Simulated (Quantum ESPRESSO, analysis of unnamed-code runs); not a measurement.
**Vibrations at H_i in Sr2SnO4 (Cmce) from displaced atoms (Quantum ESPRESSO)**

Aim: the highest vibrational modes at H_i in Sr2SnO4 (Cmce), charge +1, from forces under small displacements. Model: a cell of 56 host atoms with 1 H put in.

Method: Quantum ESPRESSO plane-wave DFT, PBEsol, GBRV 1.5 PBEsol potentials; relaxation and finite-displacement force constants of a defect supercell, in Quantum ESPRESSO 7.5.

## 1. Starting point

The cell holds 57 atoms: 16 Sr, 8 Sn, 32 O and 1 H. Cell: a = 13.691 Å, b = 8.157 Å, c = 13.635 Å, α = 73.0°, β = 34.7°, γ = 72.3°. It derives from Sr2SnO4. Nearest the centre at fractional (0.371, 0.504, 0.621): H57 at 0.01 Å, O42 at 1.01 Å, Sn24 at 1.01 Å, O49 at 2.27 Å, O36 at 2.29 Å, O48 at 2.32 Å, O37 at 2.32 Å, Sr10 at 2.86 Å. The cell carries charge +1.

The host's cell was relaxed beforehand at this level; the supercell's shortest repeat is 8.2 Å, and it is sampled at the zone centre.

## 2. Relaxation

Harmonic modes want a structure without forces; the start is slightly displaced and has no symmetry.

The input, pw.in:

```
&CONTROL
  calculation = 'relax'
  prefix = 'pwscf'
  outdir = './tmp'
  pseudo_dir = './pseudo'
  tprnfor = .true.
  disk_io = 'low'
  nstep = 90
  forc_conv_thr = 0.00047
  etot_conv_thr = 0.0001
/
&SYSTEM
  ibrav = 0
  A = 13.69144481
  nat = 57
  ntyp = 4
  ecutwfc = 45
  ecutrho = 360
  nbnd = 240
  occupations = 'smearing'
  smearing = 'fd'
  degauss = 0.00073499
  tot_charge = 1
  nosym = .true.
/
&ELECTRONS
  conv_thr = 6d-08
  electron_maxstep = 100
  mixing_beta = 0.5
/
&IONS
  ion_dynamics = 'bfgs'
/
ATOMIC_SPECIES
Sr    87.6200 sr_pbesol_v1.uspp.F.UPF
Sn   118.7100 sn_pbesol_v1.4.uspp.F.UPF
O     15.9990 o_pbesol_v1.2.uspp.F.UPF
H      1.0080 h_pbesol_v1.4.uspp.F.UPF
CELL_PARAMETERS alat
   0.0000000000    0.9046739016    0.4261046018
   0.4163768785    0.0000000000    0.4261046018
   0.4163768785    0.9046739016    0.0000000000
ATOMIC_POSITIONS alat
Sr     0.2081897891    0.5856515273    0.2191030438
Sr     0.4154011707    1.0371630543    0.2183169595
Sr     0.4164427724    1.0391294860    0.6449687351
Sr     0.6238855433    1.4905347894    0.6458989804
Sr     0.2083039305    0.3183302751    0.2066691719
Sr     0.4171386372    0.7702139357    0.2061998672
Sr     0.4142939491    0.7702738383    0.6307880630
Sr     0.6243077600    1.2226349917    0.6331030116
Sr     0.4165486110    0.3191448800    0.4296983850
Sr     0.6239751395    0.7716334912    0.4325798216
Sr     0.2065120613    0.7711632133    0.4313836425
Sr     0.4154907369    1.2251858721    0.4315709687
Sr     0.4163412486    0.5862931399    0.4191141425
Sr     0.6244429399    1.0377821973    0.4198233980
Sr     0.2068462991    1.0377445929    0.4212422128
Sr     0.4146818660    1.4909396443    0.4198842816
Sn     0.2074856605    0.0021916057    0.2138874133
Sn     0.4150629680    0.4524185889    0.2136841074
Sn    -0.0002068249    0.4530851300    0.2129794262
Sn     0.2089194588    0.9062499105    0.2123120624
Sn     0.0002225535   -0.0005075880    0.0001394320
Sn     0.2068877790    0.4517022827   -0.0002149473
Sn     0.2091731022    0.4535916270    0.4246545782
Sn     0.4155062885    0.9053826326    0.4239217571
O      0.2076810021    0.7562423396    0.1902332897
O      0.4171321720    1.2083273888    0.1884523335
O      0.4161027708    1.2103550157    0.6144918044
O      0.6242326132    1.6614091140    0.6148284246
O      0.2079722997    0.1471044331    0.2372358432
O      0.4158909022    0.6019395077    0.2379639731
O      0.4163504274    0.6013941890    0.6629807151
O      0.6257180007    1.0529929629    0.6639922065
O      0.4149626086    0.1487047908    0.4000588831
O      0.6223354630    0.6003283505    0.4009224989
O      0.2083681713    0.6031212262    0.4009972220
O      0.4156933017    1.0532239138    0.4024485697
O      0.4161836125    0.7561233127    0.4510703673
O      0.6251349154    1.2075534065    0.4502140177
O      0.2082270986    1.2075306089    0.4505854399
O      0.4154369231    1.6620877980    0.4505119343
O      0.3123805008    0.4323568055    0.3194485054
O      0.5182824179    0.8841017307    0.3199759694
O      0.1017622155    0.8862687949    0.3176654723
O      0.3131117224    1.3367519177    0.3204318942
O      0.1042376865    0.0176489121    0.1078946861
O      0.3138621567    0.4715974861    0.1062260547
O      0.3121075127    0.4706012281    0.5338343360
O      0.5198763195    0.9239504482    0.5317616367
O      0.3115967491    0.8839414287    0.3209556646
O      0.5203022837    1.3387364621    0.3195930494
O      0.5197103272    1.3373203147    0.7450692781
O      0.7286682572    1.7896040408    0.7453544664
O      0.5189607666    0.4707856204    0.5344428957
O      0.7279241513    0.9228516927    0.5330003183
O      0.3138244306    0.9224135389    0.5324023009
O      0.5197786374    1.3744141536    0.5334359192
H      0.4683983038    0.8970859648    0.3720173132
K_POINTS gamma
```

Command:

```
$ OMP_NUM_THREADS=1 mpirun -n 4 pw.x -in pw.in > pw.out
```

Output:

```text
[shortened: banners, details of potentials and solvers, and blank lines are left out]
     gamma-point specific algorithms are used
     one sub-group per band group will be used
     scalapack distributed-memory algorithm (size of sub-group:  2*  2 procs)
     bravais-lattice index     =            0
     lattice parameter (alat)  =      25.8731  a.u.
     unit-cell volume          =    5559.9301 (a.u.)^3
     number of atoms/cell      =           57
     number of atomic types    =            4
     number of electrons       =       464.00
     number of Kohn-Sham states=          240
     kinetic-energy cutoff     =      45.0000  Ry
     charge density cutoff     =     360.0000  Ry
     scf convergence threshold =      6.0E-08
     mixing beta               =       0.5000
     number of iterations used =            8  plain     mixing
     energy convergence thresh.=      1.0E-04
     force convergence thresh. =      4.7E-04
     Exchange-correlation= SLA  PW   PSX  PSC
                           (   1   4  10   8   0   0   0)
     nstep                     =           90
     crystal axes: (cart. coord. in units of alat)
               a(1) = (   0.000000   0.904674   0.426105 )
               a(2) = (   0.416377   0.000000   0.426105 )
               a(3) = (   0.416377   0.904674   0.000000 )
     PseudoPot. # 1 for Sr read from file:
     sr_pbesol_v1.uspp.F.UPF
     Pseudo is Ultrasoft + core correction, Zval = 10.0
[...]
PseudoPot. # 2 for Sn read from file:
     sn_pbesol_v1.4.uspp.F.UPF
     Pseudo is Ultrasoft + core correction, Zval = 14.0
[...]
PseudoPot. # 3 for O  read from file:
     o_pbesol_v1.2.uspp.F.UPF
     Pseudo is Ultrasoft + core correction, Zval =  6.0
[...]
PseudoPot. # 4 for H  read from file:
     h_pbesol_v1.4.uspp.F.UPF
     Pseudo is Ultrasoft, Zval =  1.0
     atomic species   valence    mass     pseudopotential
     Sr               10.00    87.62000     Sr( 1.00)
     Sn               14.00   118.71000     Sn( 1.00)
     O                 6.00    15.99900     O ( 1.00)
     H                 1.00     1.00800     H ( 1.00)
     No symmetry found
     site n.     atom                  positions (alat units)
         1        Sr     tau(   1) = (   0.2081898   0.5856515   0.2191030  )
         2        Sr     tau(   2) = (   0.4154012   1.0371631   0.2183170  )
         3        Sr     tau(   3) = (   0.4164428   1.0391295   0.6449687  )
         4        Sr     tau(   4) = (   0.6238855   1.4905348   0.6458990  )
[...]
number of k points=     1  Fermi-Dirac smearing, width (Ry)=  0.0007
                       cart. coord. in units 2pi/alat
        k(    1) = (   0.0000000   0.0000000   0.0000000), wk =   2.0000000
     Dense  grid:   320700 G-vectors     FFT dimensions: ( 160,  96, 160)
     Smooth grid:   113272 G-vectors     FFT dimensions: ( 120,  72, 120)
     Check: negative core charge=   -0.000002
     starting charge     456.5073, renormalised to     464.0000
     Self-consistent Calculation
     iteration #  1     ecut=    45.00 Ry     beta= 0.50
     total energy              =   -3424.51128269 Ry
     estimated scf accuracy    <      14.76911089 Ry
     iteration #  2     ecut=    45.00 Ry     beta= 0.50
     total energy              =   -3429.19833587 Ry
     estimated scf accuracy    <       4.33762372 Ry
     iteration #  3     ecut=    45.00 Ry     beta= 0.50
     total energy              =   -3429.73261188 Ry
     estimated scf accuracy    <       0.25979729 Ry
[...]
c_bands:  2 eigenvalues not converged
[...]
estimated scf accuracy    <       0.00002510 Ry
[... 511 further cycles ...]
     iteration #  5     ecut=    45.00 Ry     beta= 0.50
     total energy              =   -3430.82862769 Ry
     estimated scf accuracy    <          9.7E-09 Ry
     iteration #  6     ecut=    45.00 Ry     beta= 0.50
     total energy              =   -3430.82862770 Ry
     estimated scf accuracy    <          1.4E-09 Ry
     iteration #  7     ecut=    45.00 Ry     beta= 0.50
     End of self-consistent calculation
          k = 0.0000 0.0000 0.0000 ( 14181 PWs)   bands (ev):
   -23.7619 -23.7412 -23.7146 -23.6756 -23.6536 -23.6504 -23.6332 -23.6128
   -23.5869 -23.5644 -23.5560 -23.5477 -23.4904 -23.4642 -23.4391 -23.4234
   -12.2599 -11.9410 -11.9168 -11.7654 -11.7331 -11.6478 -11.5583 -11.5327
   -11.4785 -11.4409 -11.4344 -11.3771 -11.3063 -11.2645 -11.2022 -11.1898
[...]
the Fermi energy is     9.4029 ev
!    total energy              =   -3430.82862770 Ry
     estimated scf accuracy    <          2.6E-10 Ry
     smearing contrib. (-TS)   =       0.00000000 Ry
     internal energy E=F+TS    =   -3430.82862770 Ry
     The total energy is F=E-TS. E is the sum of the following terms:
     one-electron contribution =   -1082.03867605 Ry
     hartree contribution      =     841.53644596 Ry
     xc contribution           =    -866.81851403 Ry
     ewald contribution        =   -2323.50788358 Ry
     convergence has been achieved in   7 iterations
     Forces acting on atoms (cartesian axes, Ry/au):
     atom    1 type  1   force =     0.00005289    0.00011407    0.00016522
     atom    2 type  1   force =    -0.00002264   -0.00010440    0.00000661
     atom    3 type  1   force =    -0.00010930    0.00004787   -0.00005864
     atom    4 type  1   force =    -0.00007066    0.00006123    0.00003481
[...]
Total force =     0.001916     Total SCF correction =     0.000057
     Energy error            =      6.6E-06 Ry
     Gradient error          =      7.5E-04 Ry/Bohr
     number of scf cycles    =  64
     number of bfgs steps    =  62
     energy             old  =   -3430.8286210661 Ry
     energy             new  =   -3430.8286276960 Ry
     CASE: energy            _new < energy            _old
     new trust radius        =       0.0026356692 bohr
     new conv_thr            =       0.0000000006 Ry
ATOMIC_POSITIONS (alat)
Sr               0.2022098617        0.5812966062        0.2203551573
Sr               0.4124751485        1.0414023741        0.2090273767
Sr               0.4240941996        1.0381553504        0.6512399853
Sr               0.6180487194        1.4896060326        0.6467742110
[...]
Check: negative core charge=   -0.000002
     Self-consistent Calculation
     iteration #  1     ecut=    45.00 Ry     beta= 0.50
     total energy              =   -3430.82863166 Ry
     estimated scf accuracy    <       0.00000659 Ry
     iteration #  2     ecut=    45.00 Ry     beta= 0.50
     total energy              =   -3430.82863227 Ry
     estimated scf accuracy    <       0.00000092 Ry
     iteration #  3     ecut=    45.00 Ry     beta= 0.50
     total energy              =   -3430.82863243 Ry
     estimated scf accuracy    <       0.00000032 Ry
[...]
estimated scf accuracy    <       0.00000003 Ry
     iteration #  5     ecut=    45.00 Ry     beta= 0.50
     total energy              =   -3430.82863250 Ry
     estimated scf accuracy    <          9.2E-09 Ry
     iteration #  6     ecut=    45.00 Ry     beta= 0.50
     total energy              =   -3430.82863250 Ry
     estimated scf accuracy    <          9.3E-10 Ry
     iteration #  7     ecut=    45.00 Ry     beta= 0.50
     End of self-consistent calculation
          k = 0.0000 0.0000 0.0000 ( 14181 PWs)   bands (ev):
   -23.7616 -23.7410 -23.7150 -23.6755 -23.6535 -23.6504 -23.6333 -23.6129
   -23.5868 -23.5634 -23.5566 -23.5471 -23.4907 -23.4645 -23.4385 -23.4228
   -12.2605 -11.9414 -11.9174 -11.7657 -11.7329 -11.6476 -11.5588 -11.5325
   -11.4793 -11.4406 -11.4347 -11.3774 -11.3059 -11.2638 -11.2045 -11.1895
[...]
the Fermi energy is     9.4018 ev
!    total energy              =   -3430.82863250 Ry
     estimated scf accuracy    <          2.0E-10 Ry
     smearing contrib. (-TS)   =       0.00000000 Ry
     internal energy E=F+TS    =   -3430.82863250 Ry
     The total energy is F=E-TS. E is the sum of the following terms:
     one-electron contribution =   -1081.98608775 Ry
     hartree contribution      =     841.50941386 Ry
     xc contribution           =    -866.81800654 Ry
     ewald contribution        =   -2323.53395208 Ry
     convergence has been achieved in   7 iterations
     Forces acting on atoms (cartesian axes, Ry/au):
     atom    1 type  1   force =    -0.00003512    0.00013548    0.00020991
     atom    2 type  1   force =    -0.00001840   -0.00009988    0.00008813
     atom    3 type  1   force =    -0.00006665    0.00007151   -0.00011448
     atom    4 type  1   force =    -0.00006109   -0.00006860    0.00008609
[...]
Total force =     0.001507     Total SCF correction =     0.000042
     Energy error            =      4.8E-06 Ry
     Gradient error          =      4.0E-04 Ry/Bohr
     bfgs converged in  65 scf cycles and  63 bfgs steps
     (criteria: energy <  1.0E-04 Ry, force <  4.7E-04 Ry/Bohr)
     End of BFGS Geometry Optimization
     Final energy             =   -3430.8286324972 Ry
Begin final coordinates
ATOMIC_POSITIONS (alat)
Sr               0.2022098617        0.5812966062        0.2203551573
Sr               0.4124751485        1.0414023741        0.2090273767
Sr               0.4240941996        1.0381553504        0.6512399853
Sr               0.6180487194        1.4896060326        0.6467742110
[...]
End final coordinates
   JOB DONE.
```

The job ended after 60 min (4 MPI ranks of Arm Neoverse V2, shared host; peak memory 1.9 GiB).

Step by step (22 of 65):

```csv
step,energy less that of the first step (eV)
0,0.0000
3,-9.9280
6,-11.3016
9,-12.2354
12,-12.9939
15,-13.3200
18,-13.4614
21,-13.5276
24,-13.5553
27,-13.5651
30,-13.5714
34,-13.5776
37,-13.5832
40,-13.5926
43,-13.6014
46,-13.6071
49,-13.6113
52,-13.6145
55,-13.6165
58,-13.6174
61,-13.6178
64,-13.6181
```

The atoms that moved most (Å):

```csv
atom,dx,dy,dz,length
H57,0.585,0.841,-0.631,1.203
O36,0.340,-0.131,-0.129,0.386
O55,-0.030,0.354,0.028,0.356
O29,-0.279,-0.036,0.057,0.287
O26,-0.230,0.005,0.030,0.232
O37,-0.223,-0.006,0.023,0.224
O35,-0.211,-0.055,0.047,0.223
O48,-0.007,-0.198,0.018,0.199
```

From the first step to the last the energy fell by 13.618 eV, and the largest move was 1.20 Å (H57).

## 3. Displaced atoms

Forces at +u and −u give one row of force constants by a central difference; the threshold is tighter, since small differences of forces are read.

5 atoms, the light atom and those nearest to it (Sn24, O29, O36, O42 and H57) are moved by ±0.015 Å along x, y and z, one at a time: 30 runs. The first:

The input, pw.in:

```
&CONTROL
  calculation = 'scf'
  prefix = 'pwscf'
  outdir = './tmp'
  pseudo_dir = './pseudo'
  tprnfor = .true.
  disk_io = 'low'
/
&SYSTEM
  ibrav = 0
  A = 13.69144481
  nat = 57
  ntyp = 4
  ecutwfc = 45
  ecutrho = 360
  nbnd = 240
  occupations = 'smearing'
  smearing = 'fd'
  degauss = 0.00073499
  tot_charge = 1
  nosym = .true.
/
&ELECTRONS
  conv_thr = 1d-09
  electron_maxstep = 100
  mixing_beta = 0.5
  startingpot = 'file'
  startingwfc = 'file'
/
ATOMIC_SPECIES
Sr    87.6200 sr_pbesol_v1.uspp.F.UPF
Sn   118.7100 sn_pbesol_v1.4.uspp.F.UPF
O     15.9990 o_pbesol_v1.2.uspp.F.UPF
H      1.0080 h_pbesol_v1.4.uspp.F.UPF
CELL_PARAMETERS alat
   0.0000000000    0.9046739016    0.4261046018
   0.4163768785    0.0000000000    0.4261046018
   0.4163768785    0.9046739016    0.0000000000
ATOMIC_POSITIONS alat
Sr     0.2022098617    0.5812966062    0.2203551572
Sr     0.4124751485    1.0414023741    0.2090273767
[... 21 atom lines left out ...]
Sn     0.4094327678    0.9022261646    0.4342290877
[... 11 atom lines left out ...]
O      0.4404923897    1.0436365939    0.3930604429
[... 5 atom lines left out ...]
O      0.5181141233    0.8841653683    0.3193339408
[... 5 atom lines left out ...]
O      0.5193462190    0.9094854053    0.5330797078
O      0.3095492143    0.8930821803    0.3232210605
[... 7 atom lines left out ...]
H      0.5111374264    0.9584795680    0.3259513721
K_POINTS gamma
```

Output:

```text
[shortened: banners, details of potentials and solvers, and blank lines are left out]
[banner, memory and clock lines left out]
     gamma-point specific algorithms are used
     one sub-group per band group will be used
     bravais-lattice index     =            0
     lattice parameter (alat)  =      25.8731  a.u.
     unit-cell volume          =    5559.9301 (a.u.)^3
     number of atoms/cell      =           57
     number of atomic types    =            4
     number of electrons       =       464.00
     number of Kohn-Sham states=          240
     kinetic-energy cutoff     =      45.0000  Ry
     charge density cutoff     =     360.0000  Ry
     scf convergence threshold =      1.0E-09
     mixing beta               =       0.5000
     number of iterations used =            8  plain     mixing
     Exchange-correlation= SLA  PW   PSX  PSC
                           (   1   4  10   8   0   0   0)
     crystal axes: (cart. coord. in units of alat)
[...]
Check: negative core charge=   -0.000002
     The initial density is read from file :
     ./tmp/pwscf.save/charge-density
     Self-consistent Calculation
     iteration #  1     ecut=    45.00 Ry     beta= 0.50
     total energy              =   -3430.81335767 Ry
     estimated scf accuracy    <       0.08170705 Ry
     iteration #  2     ecut=    45.00 Ry     beta= 0.50
[...]
total energy              =   -3430.82840400 Ry
     estimated scf accuracy    <          2.4E-09 Ry
     iteration # 11     ecut=    45.00 Ry     beta= 0.50
[...]
k = 0.0000 0.0000 0.0000 ( 14181 PWs)   bands (ev):
   -23.7675 -23.7433 -23.7171 -23.6723 -23.6479 -23.6462 -23.6265 -23.6145
[...]
the Fermi energy is     9.4035 ev
!    total energy              =   -3430.82840400 Ry
     estimated scf accuracy    <          4.6E-10 Ry
[...]
convergence has been achieved in  11 iterations
     Forces acting on atoms (cartesian axes, Ry/au):
     atom    1 type  1   force =    -0.00003385    0.00014220    0.00024331
[...]
Total force =     0.018460     Total SCF correction =     0.000043
```

Run time: 59 s. Hardware: 4 MPI ranks; peak memory 1.7 GiB.

Force on H57 when it is itself moved (eV/Å):

```
move       Fx       Fy       Fz
  −x   0.0674  -0.0126   0.0031
  +x  -0.0587   0.0165  -0.0128
  −y  -0.0149   0.4778   0.0094
  +y   0.0146  -0.4072  -0.0113
  −z   0.0119   0.0121   0.0672
  +z  -0.0039  -0.0083  -0.0777
```

The 30 runs took 28 min together.

## 4. The modes

The force constants among the moved atoms are symmetrised, corrected on the diagonal by the sum over all atoms, weighted by the masses and diagonalised.

Frequencies (cm⁻¹): 180, 216, 225, 240, 255, 257, 266, 302, 359, 452, 533, 547, 1041, 1185, 2917.

The highest, neighbours within 1.3 cm⁻¹ together:

```
mode (cm⁻¹)  modes  mostly on  share
       2917      1        H57   0.94
       1185      1        H57   0.98
       1041      1        H57   0.95
        547      1  2 O atoms   0.95
        533      1  3 O atoms   0.94
        452      1  3 O atoms   0.98
        359      1  3 O atoms   0.94
        302      1  3 O atoms   0.86
```

With one mass changed (modes that lie mostly on that atom and can be followed):

| atom | new mass (u) | mode (cm⁻¹) | with the new mass (cm⁻¹) | old over new |
| --- | --- | --- | --- | --- |
| H57 | 2.014 | 2917 | 2129 | 1.370 |
| H57 | 2.014 | 1186 | 846 | 1.401 |
| H57 | 2.014 | 1041 | 757 | 1.375 |

## 5. What came out

```yaml
atoms_displaced: 5
highest_modes: 2917, 1185, 1041, 547 cm⁻¹
highest_mode_lies_on: H57, share 0.94
```

In words: The highest mode lies at 2917 cm⁻¹, with a share of 0.94 on H57. In the relaxed cell the nearest neighbours of H57 are O42 at 1.03 Å, O36 at 1.77 Å and O29 at 2.12 Å. A mass of 2.01 u on H57 moves the 2917 cm⁻¹ mode to 2129 cm⁻¹, a ratio of 1.370 against 1.414 for the atom alone on a fixed wall. The host's spectrum isn't part of this session; modes inside it are discrete here only because the other atoms are held. The runs told in this session's steps took 87 min of wall time together, on 4 MPI ranks. Limits: harmonic modes at zero temperature, one cell at the zone centre, and PBEsol's own bond lengths, which move frequencies by a few per cent; hydrogen in a bridge or a short hydrogen bond is strongly anharmonic, and modes on the outer displaced atoms depend on the cut.

[Logs are printed without paths, hosts, clocks, repeated set-up lines and the standing remarks that a program may print on its own settings, such as how far it seeks lower states.]

[Hosts, paths, dates, database ids (printed as entryN), source tags and the programs' standing remarks are cut or masked in the printed files.]
